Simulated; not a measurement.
### LuNi2B2C (I4/mmm): Migdal–Eliashberg transition temperature

The structure is tetragonal, space group I4/mmm (No. 139). Conventional cell: a = 3.428 Å, b = 3.428 Å, c = 10.466 Å, α = 90.00°, β = 90.00°, γ = 90.00°. Lu has 4 C at 2.42 Å and 8 B at 2.85 Å nearest. Ni has 4 B at 2.05 Å nearest. B has 1 C at 1.49 Å and 4 Ni at 2.05 Å and 4 Lu at 2.85 Å nearest. Nearest to C lie 2 B at 1.49 Å and 4 Lu at 2.42 Å. Farther neighbours are not listed.

| Item | Value |
| --- | --- |
| method | DFT PBEsol, scalar-relativistic, plane waves, PAW |
| program | unnamed code |
| settings of one run | cutoff 420 eV, 16×16×16 k-mesh, Methfessel-Paxton occupations, smearing width 0.2 eV, 24×24×24 scattering mesh, 4×4×4 q-mesh, PAW set soft 2 |
| cost | 5 runs, 18 min in all on 1 × NVIDIA GB200 with 16 threads of Arm Neoverse V2, shared host (the runs of this entry) |
| notes | This run has no spin polarisation, although Ni can carry a moment. By the run’s own test λ is not converged in the fine mesh: it moves by 9 % between the two finest, and by up to 17 % in the other runs. The run’s transport test calls it not converged in the mesh; ρ(300 K) moves by 6 % in the component that moves most. μ* is a typed number, phonons are harmonic, and spin fluctuations are left out; at μ* = 0.13 McMillan’s formula turns 1 % in λ into about 2.0 % in Tc. |
| meshes | q 4×4×4, k 16×16×16, scattering 24×24×24 |
| coupling constant λ | 0.903 |
| log mean phonon energy ħω_log | 21.9 meV |
| Allen–Dynes Tc at μ* = 0.1 | 16 K |
| Allen–Dynes Tc at μ* = 0.13 | 13.3 K |
| anisotropic Eliashberg Tc at μ* = 0.1 | 17.8 K |
| anisotropic Eliashberg Tc at μ* = 0.13 | 14.9 K |

In the last run (PBEsol, q 4×4×4, k 16×16×16, scattering 24×24×24), with λ = 0.90 and ħω_log = 21.9 meV, Tc at μ* = 0.13 is 12 K by McMillan's formula, 13 K by Allen and Dynes's and 15 K by the anisotropic Eliashberg equations. Allen and Dynes's formula meets the measured 16 K at μ* near 0.10.

[Hosts, paths, dates, database ids (printed as entryN), source tags and the programs' standing remarks are cut or masked in the printed files.]
